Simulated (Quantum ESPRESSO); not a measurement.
Entries from a set of simulations; values are calculated unless marked as measured.

HfPbO3 (Pm-3m): modes at Γ and the response to a field. Symmetry: Pm-3m, No. 221, cubic system. The conventional cell has a = 4.063 Å, b = 4.063 Å, c = 4.063 Å, α = 90.00°, β = 90.00°, γ = 90.00°. Nearest to Hf lie 6 O at 2.03 Å. Pb has 12 O at 2.87 Å nearest. O has 2 Hf at 2.03 Å nearest. Farther neighbours and most contacts between anions are not listed. The calculation used DFT LDA, scalar-relativistic, plane waves, PseudoDojo norm-conserving pseudopotentials in Quantum ESPRESSO 7.5, with cutoff 92 Ry, 8×8×8 k-mesh, fixed occupations, response threshold 1.00e-18, field response on, q point (0, 0, 0) in one of its runs. The space group after relaxation is Pm-3m. The volume per atom is 13.4 Å³. The gap on the k-mesh is 2.41 eV, the highest optical zone-centre mode (no LO-TO term) is 596.4 cm⁻¹ and the lowest optical zone-centre mode is -119.5 cm⁻¹. The highest mode moved by the LO-TO term is 706.9 cm⁻¹ and the mean high-frequency dielectric constant is 6.65. The largest Born charge in size (third of the trace) is 5.70 e. For “imaginary optical modes at the zone centre (no q mesh in this session)” the answer is yes. At the LDA level the optical modes of HfPbO3 (Pm-3m) at the zone centre (no LO-TO term) run from 119i to 596 cm⁻¹, so the structure is a saddle point, with 3 modes beyond 10i cm⁻¹ there. Along the directions run, the highest mode that the macroscopic field moves lies at 707 cm⁻¹. These are harmonic frequencies at zero temperature: anharmonic shifts and linewidths and thermal expansion are left out. Spin-orbit coupling is left out, which can matter for the heavy elements here. The structure comes from a database and need not be the phase that is stable at ambient conditions.

Measured cost of this study's runs, whether or not they are used above (LDA, HfPbO3, 5 atoms), on shared hosts:

| program | run | k-mesh | cutoff | hardware | runs | wall time |
| --- | --- | --- | --- | --- | --- | --- |
| Quantum ESPRESSO's pw.x | SCF | 4×4×4 | 92 Ry | 4 MPI ranks of Arm Neoverse V1 | 1 | 11 s |
| Quantum ESPRESSO's pw.x | cell relaxation | 6×6×6 | 110 Ry | 4 MPI ranks of Arm Neoverse V1 | 1 | 2.7 min |
| Quantum ESPRESSO's pw.x | SCF | 8×8×8 | 92 Ry | 4 MPI ranks of Arm Neoverse V1 | 1 | 53 s |
| Quantum ESPRESSO's ph.x | phonons by linear response | 8×8×8 | 92 Ry | 4 MPI ranks of Arm Neoverse V1 | 1 | 25 min |
| Quantum ESPRESSO's dynmat.x | zone-centre modes, IR and Raman | 8×8×8 | 92 Ry | 1 thread of Arm Neoverse V1 | 3 | 0.45 to 0.46 s each |
| Quantum ESPRESSO's dynmat.x | zone-centre modes, IR and Raman (altered settings) | 8×8×8 | 92 Ry | 1 thread of Arm Neoverse V1 | 1 | 0.45 s |

Each time is that of one step. Some steps read the files of earlier runs, which need not all be listed here.

[Hosts, paths, dates, database ids (printed as entryN), source tags and the programs' standing remarks are cut or masked in the printed files.]
